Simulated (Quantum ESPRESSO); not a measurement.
# GaN under biaxial strain, [001] free

How do the gap, the valleys and the masses of GaN change in a film strained to its substrate, grown along [001]? The cell was relaxed beforehand at this level; its volume lies 2.9 % over that of the starting entry.

Calculated with Quantum ESPRESSO 7.5; DFT PBE, scalar-relativistic, plane waves, PseudoDojo norm-conserving pseudopotentials, table sr-pbe-0.4.1-standard.

### 1. The starting structure

It takes space group F-43m (No. 216, cubic). The conventional cell has a = 4.549 Å, b = 4.549 Å, c = 4.549 Å, α = 90.00°, β = 90.00°, γ = 90.00°. Ga has 4 N at 1.97 Å nearest. Nearest to N lie 4 Ga at 1.97 Å. Farther neighbours and most contacts between anions are not listed.

### 2. Ground state

The ground state of the cell from which the strained cells are made.

scf.in reads:

```
&control
   calculation = 'scf'
   prefix = 'x'
   outdir = './tmp'
   pseudo_dir = './pseudo'
   tprnfor = .true.
   tstress = .true.
/
&system
   ibrav = 0
   nat = 2
   ntyp = 2
   ecutwfc = 84.0
   occupations = 'fixed'
   nbnd = 11
/
&electrons
   conv_thr = 1.0d-12
   mixing_beta = 0.7
   electron_maxstep = 100
/
ATOMIC_SPECIES
 Ga     69.7230  Ga.upf
 N      14.0070  N.upf
CELL_PARAMETERS angstrom
     0.000000000    2.274735480    2.274735480
     2.274735480    0.000000000    2.274735480
     2.274735480    2.274735480    0.000000000
ATOMIC_POSITIONS crystal
 Ga     0.000000000   0.000000000   0.000000000
 N      0.250000000   0.250000000   0.250000000
K_POINTS automatic
 8 8 8 0 0 0
```

Started as:

```
$ OMP_NUM_THREADS=1 mpirun -n 4 pw.x -nk 4 -in scf.in > scf.out
```

Output:

```text
Program PWSCF v.7.5

     This program is part of the open-source Quantum ESPRESSO suite
     for quantum simulation of materials; please cite
         "P. Giannozzi et al., J. Phys.:Condens. Matter 21 395502 (2009);
         "P. Giannozzi et al., J. Phys.:Condens. Matter 29 465901 (2017);
         "P. Giannozzi et al., J. Chem. Phys. 152 154105 (2020);
     in publications or presentations arising from this work. More details at

     Message from routine setup:
[...]
Total force =     0.000000     Total SCF correction =     0.000000

     Computing stress (Cartesian axis) and pressure

          total   stress  (Ry/bohr**3)                   (kbar)     P=        0.15
   0.00000099  -0.00000000  -0.00000000            0.15       -0.00       -0.00
  -0.00000000   0.00000099  -0.00000000           -0.00        0.15       -0.00
  -0.00000000  -0.00000000   0.00000099           -0.00       -0.00        0.15

     Writing all to output data dir ./tmp/x.save/ :
     XML data file, charge density, pseudopotentials, collected wavefunctions

   JOB DONE.
[key lines of the parts left out:]
!    total energy              =    -173.76054959 Ry
convergence has been achieved in  16 iterations
```

The job ended after 4.8 s (4 MPI ranks of Arm Neoverse V2, shared host; peak memory 0.08 GiB; 19 s of CPU time).

Numbers from this step:

* free energy: -2364.1327 eV
* energy per atom: -1182.0664 eV
* volume per atom: 11.77 Å³
* pressure: 0.015 GPa
* gap on the ground-state mesh: 1.575 eV

At this level the gap is 1.57 eV on the k-mesh of the self-consistent run, which can miss the band edges.

### 3. Cell, strain +0 %

The unstrained member of the series.

Changes to scf.in since step 2:

```diff
@@ -13,7 +13,8 @@
    ecutwfc = 84.0
-   occupations = 'fixed'
-   nbnd = 11
+   occupations = 'smearing'
+   smearing = 'gaussian'
+   degauss = 0.001
 /
 &electrons
-   conv_thr = 1.0d-12
+   conv_thr = 1.0d-10
    mixing_beta = 0.7
```

Output:

```text
[banner, memory and clock lines left out]
Program PWSCF v.7.5

     Message from routine setup:
     using ibrav=0 with symmetry is DISCOURAGED, use correct ibrav instead

     G-vector sticks info

     bravais-lattice index     =            0
     lattice parameter (alat)  =       6.0792  a.u.
     unit-cell volume          =     158.8617 (a.u.)^3
     number of atoms/cell      =            2
     number of atomic types    =            2
[...]
Total force =     0.000000     Total SCF correction =     0.000000

     Computing stress (Cartesian axis) and pressure

          total   stress  (Ry/bohr**3)                   (kbar)     P=        0.15
   0.00000101  -0.00000000  -0.00000000            0.15       -0.00       -0.00
  -0.00000000   0.00000101  -0.00000000           -0.00        0.15       -0.00
  -0.00000000  -0.00000000   0.00000101           -0.00       -0.00        0.15

     XML data file, charge density, pseudopotentials, collected wavefunctions
[key lines of the parts left out:]
!    total energy              =    -173.76054959 Ry
the Fermi energy is    10.9899 ev
convergence has been achieved in  12 iterations
```

Elapsed: 4.2 s, on 4 MPI ranks; peak memory 0.08 GiB; 16 s of CPU time.

The pressure is 0.01 GPa.

The run ends at a pressure of 0.01 GPa.

### 4. Band edges, strain +0 %

The curvature is taken from levels at small steps around each extremum, in 13 directions and at two step lengths.

bands.in reads:

```
&control
  verbosity = 'high'
   calculation = 'bands'
   prefix = 'x'
   outdir = './tmp'
   pseudo_dir = './pseudo'
/
&system
  nbnd = 17
   ibrav = 0
   nat = 2
   ntyp = 2
   ecutwfc = 84.0
   occupations = 'smearing'
   smearing = 'gaussian'
   degauss = 0.001
/
&electrons
  diago_full_acc = .true.
  diago_thr_init = 1.0d-9
   conv_thr = 1.0d-10
   mixing_beta = 0.7
   electron_maxstep = 100
/
ATOMIC_SPECIES
 Ga     69.7230  Ga.upf
 N      14.0070  N.upf
CELL_PARAMETERS angstrom
     0.000000000    2.274735480    2.274735480
     2.274735480    0.000000000    2.274735480
     2.274735480    2.274735480    0.000000000
ATOMIC_POSITIONS crystal
 Ga     0.000000000   0.000000000   0.000000000
 N      0.250000000   0.250000000   0.250000000
K_POINTS crystal
 106
   0.000000000  0.000000000  0.000000000 1
   0.000000000  0.002896283  0.002896283 1
   0.002896283  0.000000000  0.002896283 1
   0.002896283  0.002896283  0.000000000 1
   0.002047981  0.002047981  0.004095963 1
  -0.002047981  0.002047981  0.000000000 1
   0.002047981  0.004095963  0.002047981 1
  -0.002047981  0.000000000  0.002047981 1
      [... 98 more points cut here ...]
```

Started as:

```
$ OMP_NUM_THREADS=1 mpirun -n 4 pw.x -nk 4 -in bands.in > bands.out
```

Output:

```text
[banner, memory and clock lines left out]
Program PWSCF v.7.5

     Atomic positions and unit cell read from directory:
     ./tmp/x.save/

     Message from routine setup:
     using ibrav=0 with symmetry is DISCOURAGED, use correct ibrav instead

     G-vector sticks info

     bravais-lattice index     =            0
     lattice parameter (alat)  =       6.0792  a.u.
     unit-cell volume          =     158.8617 (a.u.)^3
     number of atoms/cell      =            2
     number of atomic types    =            2
     number of electrons       =        18.00
[...]
k = 0.0041-0.0000 0.0000 (  2085 PWs)   bands (ev):

    -5.5279  -3.3958  -3.3958  -3.3958  -3.1161  -3.1160  10.1424  10.1438
[...]
28.7716

          k =-0.0000 0.0041 0.0000 (  2085 PWs)   bands (ev):

[...]
28.7716

          k = 0.0000-0.0000 0.0041 (  2085 PWs)   bands (ev):

[...]
28.7716

     [... levels at further points cut ...]
          k = 0.0089-0.0089-0.0089 (  2085 PWs)   bands (ev):

    -5.5264  -3.3956  -3.3956  -3.3952  -3.1161  -3.1161  10.1170  10.1424
    10.1424  11.7424  20.3089  20.3213  20.3213  27.3906  28.7090  28.7090
    28.7562

     XML data file, pseudopotentials, collected wavefunctions
```

Run time: 7.7 s. Hardware: 4 MPI ranks; peak memory 0.09 GiB; 30 s of CPU time.

Principal masses from central differences at 0.008 and 0.03 1/Å; none where several bands meet, where no mass tensor could be fitted or where the gap at the point is too small for a parabola; 0.04 and 0.08 1/Å away from Γ, extrapolated to zero step, since the plane-wave count jumps with k. Band extrema:

| band | point | k1 | k2 | k3 | valleys in the zone | degeneracy | E - E_VBM (eV) | direct gap there (eV) | m1 (m_e) | m2 (m_e) | m3 (m_e) | DOS mass of one valley (m_e) | conductivity mass (m_e) | non-parabolicity (1/eV) |
| --- | --- | --- | --- | --- | --- | --- | --- | --- | --- | --- | --- | --- | --- | --- |
| conduction | Γ | 0 | 0 | 0 | 1 | 1 | 1.575 | 1.575 | 0.144 | 0.144 | 0.144 | 0.144 | 0.144 | - |
| valence | Γ | 0 | 0 | 0 | 1 | 3 | 0 | 1.575 | - | - | - | - | - | - |

The gap is 1.575 eV. Spin–orbit coupling, left out, would remix the top valence bands.

### 5. Cell, strain -0.5 %

The strain in the plane is imposed. The free axis is adjusted in a few runs until its stress vanishes, with the ions relaxed where symmetry leaves them free; the last run is shown.

The cell differs from the one that the last finished run ended in (c 3.217 → 3.201 Å, γ 60.0 → 59.7°).

Changes to scf.in since step 3:

```diff
@@ -26,5 +26,5 @@
 CELL_PARAMETERS angstrom
-     0.000000000    2.274735480    2.274735480
-     2.274735480    0.000000000    2.274735480
-     2.274735480    2.274735480    0.000000000
+     0.000000000    2.263361803    2.286580848
+     2.263361803    0.000000000    2.286580848
+     2.263361803    2.263361803    0.000000000
 ATOMIC_POSITIONS crystal
```

Started as:

```
$ OMP_NUM_THREADS=1 mpirun -n 4 pw.x -nk 4 -in scf.in > scf.out
```

Output:

```text
[banner, memory and clock lines left out]
Program PWSCF v.7.5

     Message from routine setup:
     using ibrav=0 with symmetry is DISCOURAGED, use correct ibrav instead

     G-vector sticks info

     bravais-lattice index     =            0
     lattice parameter (alat)  =       6.0799  a.u.
     unit-cell volume          =     158.0961 (a.u.)^3
     number of atoms/cell      =            2
     number of atomic types    =            2
[...]
Total force =     0.000000     Total SCF correction =     0.000000

     Computing stress (Cartesian axis) and pressure

          total   stress  (Ry/bohr**3)                   (kbar)     P=        8.47
   0.00008636   0.00000000  -0.00000000           12.70        0.00       -0.00
   0.00000000   0.00008636  -0.00000000            0.00       12.70       -0.00
  -0.00000000  -0.00000000  -0.00000008           -0.00       -0.00       -0.01

     XML data file, charge density, pseudopotentials, collected wavefunctions
[key lines of the parts left out:]
!    total energy              =    -173.76048017 Ry
the Fermi energy is    11.0966 ev
convergence has been achieved in  11 iterations
```

Wall time 6.4 s (4 MPI ranks); peak memory 0.19 GiB; 25 s of CPU time.

With a free strain of +0.52 %, built into this cell, the stress on the free axis is gone.

### 6. Band edges, strain -0.5 %

bands.in reads:

```
&control
  verbosity = 'high'
   calculation = 'bands'
   prefix = 'x'
   outdir = './tmp'
   pseudo_dir = './pseudo'
/
&system
  nbnd = 17
   ibrav = 0
   nat = 2
   ntyp = 2
   ecutwfc = 84.0
   occupations = 'smearing'
   smearing = 'gaussian'
   degauss = 0.001
/
&electrons
  diago_full_acc = .true.
  diago_thr_init = 1.0d-9
   conv_thr = 1.0d-10
   mixing_beta = 0.7
   electron_maxstep = 100
/
ATOMIC_SPECIES
 Ga     69.7230  Ga.upf
 N      14.0070  N.upf
CELL_PARAMETERS angstrom
     0.000000000    2.263361803    2.286580848
     2.263361803    0.000000000    2.286580848
     2.263361803    2.263361803    0.000000000
ATOMIC_POSITIONS crystal
 Ga     0.000000000   0.000000000   0.000000000
 N      0.250000000   0.250000000   0.250000000
K_POINTS crystal
 106
   0.000000000  0.000000000  0.000000000 1
   0.000000000  0.002881802  0.002881802 1
   0.002881802  0.000000000  0.002881802 1
   0.002911365  0.002911365  0.000000000 1
   0.002037742  0.002037742  0.004075483 1
  -0.002037742  0.002037742  0.000000000 1
   0.002058646  0.004096388  0.002037742 1
  -0.002058646 -0.000020904  0.002037742 1
      [... 98 more points cut here ...]
```

Started as:

```
$ OMP_NUM_THREADS=1 mpirun -n 4 pw.x -nk 4 -in bands.in > bands.out
```

Output:

```text
[banner, memory and clock lines left out]
Program PWSCF v.7.5

     Atomic positions and unit cell read from directory:
     ./tmp/x.save/

     Message from routine setup:
     using ibrav=0 with symmetry is DISCOURAGED, use correct ibrav instead

     G-vector sticks info

     bravais-lattice index     =            0
     lattice parameter (alat)  =       6.0799  a.u.
     unit-cell volume          =     158.0961 (a.u.)^3
     number of atoms/cell      =            2
     number of atomic types    =            2
     number of electrons       =        18.00
[...]
k = 0.0041 0.0000 0.0000 (  2085 PWs)   bands (ev):

    -5.4915  -3.3303  -3.3213  -3.3213  -3.0414  -3.0390  10.1879  10.2341
[...]
28.9947

          k = 0.0000 0.0041 0.0000 (  2085 PWs)   bands (ev):

[...]
28.9947

          k = 0.0000-0.0000 0.0041 (  2085 PWs)   bands (ev):

[...]
28.9947

     [... levels at further points cut ...]
          k = 0.0089-0.0089-0.0089 (  2085 PWs)   bands (ev):

    -5.4899  -3.3300  -3.3211  -3.3208  -3.0414  -3.0391  10.1750  10.2205
    10.2340  11.8488  20.4095  20.4194  20.4445  27.5317  28.6174  28.9350
    28.9625

     XML data file, pseudopotentials, collected wavefunctions
```

It took 8.1 s on 4 MPI ranks; peak memory 0.19 GiB; 32 s of CPU time.

Principal masses from central differences at 0.008 and 0.03 1/Å; none where several bands meet, where no mass tensor could be fitted or where the gap at the point is too small for a parabola; 0.04 and 0.08 1/Å away from Γ, extrapolated to zero step, since the plane-wave count jumps with k. Band extrema:

| band | point | k1 | k2 | k3 | valleys in the zone | degeneracy | E - E_VBM (eV) | direct gap there (eV) | m1 (m_e) | m2 (m_e) | m3 (m_e) | DOS mass of one valley (m_e) | conductivity mass (m_e) | non-parabolicity (1/eV) |
| --- | --- | --- | --- | --- | --- | --- | --- | --- | --- | --- | --- | --- | --- | --- |
| conduction | Γ | 0 | 0 | 0 | 1 | 1 | 1.59 | 1.59 | 0.145 | 0.145 | 0.148 | 0.146 | 0.146 | - |
| valence | Γ | 0 | 0 | 0 | 1 | 2 | 0 | 1.59 | - | - | - | - | - | - |

The gap is 1.590 eV, +15 meV against the first member of the series.

### 7. Cell, strain +0.5 %

The cell differs from the one that the last finished run ended in (c 3.201 → 3.233 Å, α 60.2 → 59.8°, β 60.2 → 59.8°, γ 59.7 → 60.3°; other edges change by under 0.2 %).

Changes to scf.in since step 5:

```diff
@@ -26,5 +26,5 @@
 CELL_PARAMETERS angstrom
-     0.000000000    2.263361803    2.286580848
-     2.263361803    0.000000000    2.286580848
-     2.263361803    2.263361803    0.000000000
+     0.000000000    2.286109157    2.262890112
+     2.286109157    0.000000000    2.262890112
+     2.286109157    2.286109157    0.000000000
 ATOMIC_POSITIONS crystal
```

Started as:

```
$ OMP_NUM_THREADS=1 mpirun -n 4 pw.x -nk 4 -in scf.in > scf.out
```

Output:

```text
[banner, memory and clock lines left out]
Program PWSCF v.7.5

     Message from routine setup:
     using ibrav=0 with symmetry is DISCOURAGED, use correct ibrav instead

     G-vector sticks info

     bravais-lattice index     =            0
     lattice parameter (alat)  =       6.0786  a.u.
     unit-cell volume          =     159.6188 (a.u.)^3
     number of atoms/cell      =            2
     number of atomic types    =            2
[...]
Total force =     0.000000     Total SCF correction =     0.000000

     Computing stress (Cartesian axis) and pressure

          total   stress  (Ry/bohr**3)                   (kbar)     P=       -8.03
  -0.00008224  -0.00000000  -0.00000000          -12.10       -0.00       -0.00
   0.00000000  -0.00008224  -0.00000000            0.00      -12.10       -0.00
  -0.00000000   0.00000000   0.00000069           -0.00        0.00        0.10

     XML data file, charge density, pseudopotentials, collected wavefunctions
[key lines of the parts left out:]
!    total energy              =    -173.76048475 Ry
the Fermi energy is    10.8851 ev
convergence has been achieved in  12 iterations
```

The job ended after 6.9 s (4 MPI ranks; peak memory 0.19 GiB; 27 s of CPU time).

With a free strain of -0.52 %, built into this cell, the stress on the free axis is gone.

### 8. Band edges, strain +0.5 %

bands.in reads:

```
&control
  verbosity = 'high'
   calculation = 'bands'
   prefix = 'x'
   outdir = './tmp'
   pseudo_dir = './pseudo'
/
&system
  nbnd = 17
   ibrav = 0
   nat = 2
   ntyp = 2
   ecutwfc = 84.0
   occupations = 'smearing'
   smearing = 'gaussian'
   degauss = 0.001
/
&electrons
  diago_full_acc = .true.
  diago_thr_init = 1.0d-9
   conv_thr = 1.0d-10
   mixing_beta = 0.7
   electron_maxstep = 100
/
ATOMIC_SPECIES
 Ga     69.7230  Ga.upf
 N      14.0070  N.upf
CELL_PARAMETERS angstrom
     0.000000000    2.286109157    2.262890112
     2.286109157    0.000000000    2.262890112
     2.286109157    2.286109157    0.000000000
ATOMIC_POSITIONS crystal
 Ga     0.000000000   0.000000000   0.000000000
 N      0.250000000   0.250000000   0.250000000
K_POINTS crystal
 106
   0.000000000  0.000000000  0.000000000 1
   0.000000000  0.002910765  0.002910765 1
   0.002910765  0.000000000  0.002910765 1
   0.002881201  0.002881201  0.000000000 1
   0.002058221  0.002058221  0.004116443 1
  -0.002058221  0.002058221  0.000000000 1
   0.002037317  0.004095538  0.002058221 1
  -0.002037317  0.000020904  0.002058221 1
      [... 98 more points cut here ...]
```

Started as:

```
$ OMP_NUM_THREADS=1 mpirun -n 4 pw.x -nk 4 -in bands.in > bands.out
```

Output:

```text
[banner, memory and clock lines left out]
Program PWSCF v.7.5

     Atomic positions and unit cell read from directory:
     ./tmp/x.save/

     Message from routine setup:
     using ibrav=0 with symmetry is DISCOURAGED, use correct ibrav instead

     G-vector sticks info

     bravais-lattice index     =            0
     lattice parameter (alat)  =       6.0786  a.u.
     unit-cell volume          =     159.6188 (a.u.)^3
     number of atoms/cell      =            2
     number of atomic types    =            2
     number of electrons       =        18.00
[...]
k = 0.0041-0.0000 0.0000 (  2085 PWs)   bands (ev):

    -5.5632  -3.4692  -3.4692  -3.4605  -3.1921  -3.1899  10.0531  10.0546
[...]
28.8823

          k =-0.0000 0.0041 0.0000 (  2085 PWs)   bands (ev):

[...]
28.8823

          k = 0.0000-0.0000 0.0041 (  2085 PWs)   bands (ev):

[...]
28.8703

     [... levels at further points cut ...]
          k = 0.0089-0.0089-0.0089 (  2085 PWs)   bands (ev):

    -5.5616  -3.4690  -3.4687  -3.4602  -3.1921  -3.1899  10.0335  10.0531
    10.0926  11.6373  20.1925  20.2206  20.2268  27.2529  28.4880  28.5225
    28.8373

     XML data file, pseudopotentials, collected wavefunctions
```

Elapsed: 8.4 s, on 4 MPI ranks; peak memory 0.19 GiB.

Principal masses from central differences at 0.008 and 0.03 1/Å; none where several bands meet, where no mass tensor could be fitted or where the gap at the point is too small for a parabola; 0.04 and 0.08 1/Å away from Γ, extrapolated to zero step, since the plane-wave count jumps with k; none for the valence maximum, since another band lies close below it and the curvature changes within a few kT or between the two step lengths. Band extrema:

| band | point | k1 | k2 | k3 | valleys in the zone | degeneracy | E - E_VBM (eV) | direct gap there (eV) | m1 (m_e) | m2 (m_e) | m3 (m_e) | DOS mass of one valley (m_e) | conductivity mass (m_e) | non-parabolicity (1/eV) |
| --- | --- | --- | --- | --- | --- | --- | --- | --- | --- | --- | --- | --- | --- | --- |
| conduction | Γ | 0 | 0 | 0 | 1 | 1 | 1.513 | 1.513 | 0.14 | 0.142 | 0.142 | 0.141 | 0.141 | - |
| valence | Γ | 0 | 0 | 0 | 1 | 1 | 0 | 1.513 | - | - | - | - | - | - |

The gap is 1.513 eV, -62 meV against the first member of the series.

### 9. Cell, strain -1 %

The cell differs from the one that the last finished run ended in (c 3.233 → 3.185 Å, α 59.8 → 60.3°, β 59.8 → 60.3°, γ 60.3 → 59.3°; other edges change by under 0.2 %).

Changes to scf.in since step 7:

```diff
@@ -26,5 +26,5 @@
 CELL_PARAMETERS angstrom
-     0.000000000    2.286109157    2.262890112
-     2.286109157    0.000000000    2.262890112
-     2.286109157    2.286109157    0.000000000
+     0.000000000    2.251988125    2.298200350
+     2.251988125    0.000000000    2.298200350
+     2.251988125    2.251988125    0.000000000
 ATOMIC_POSITIONS crystal
```

Started as:

```
$ OMP_NUM_THREADS=1 mpirun -n 4 pw.x -nk 4 -in scf.in > scf.out
```

Output:

```text
[banner, memory and clock lines left out]
Program PWSCF v.7.5

     Message from routine setup:
     using ibrav=0 with symmetry is DISCOURAGED, use correct ibrav instead

     G-vector sticks info

     bravais-lattice index     =            0
     lattice parameter (alat)  =       6.0804  a.u.
     unit-cell volume          =     157.3065 (a.u.)^3
     number of atoms/cell      =            2
     number of atomic types    =            2
[...]
Total force =     0.000000     Total SCF correction =     0.000000

     Computing stress (Cartesian axis) and pressure

          total   stress  (Ry/bohr**3)                   (kbar)     P=       17.23
   0.00017565  -0.00000000   0.00000000           25.84       -0.00        0.00
  -0.00000000   0.00017565   0.00000000           -0.00       25.84        0.00
   0.00000000   0.00000000   0.00000001            0.00        0.00        0.00

     XML data file, charge density, pseudopotentials, collected wavefunctions
[key lines of the parts left out:]
!    total energy              =    -173.76027151 Ry
the Fermi energy is    11.2067 ev
convergence has been achieved in  12 iterations
```

The job ended after 6.8 s (4 MPI ranks; peak memory 0.19 GiB).

With a free strain of +1.03 %, built into this cell, the stress on the free axis is gone.

(Part 1 of 3 ends here.)

[Launcher and loader lines and one remark on files are left out of these logs.]

[Logs are printed without paths, hosts, clocks, repeated set-up lines and the standing remarks that a program may print on its own settings, such as how far it seeks lower states.]

[Hosts, paths, dates, database ids (printed as entryN), source tags and the programs' standing remarks are cut or masked in the printed files.]
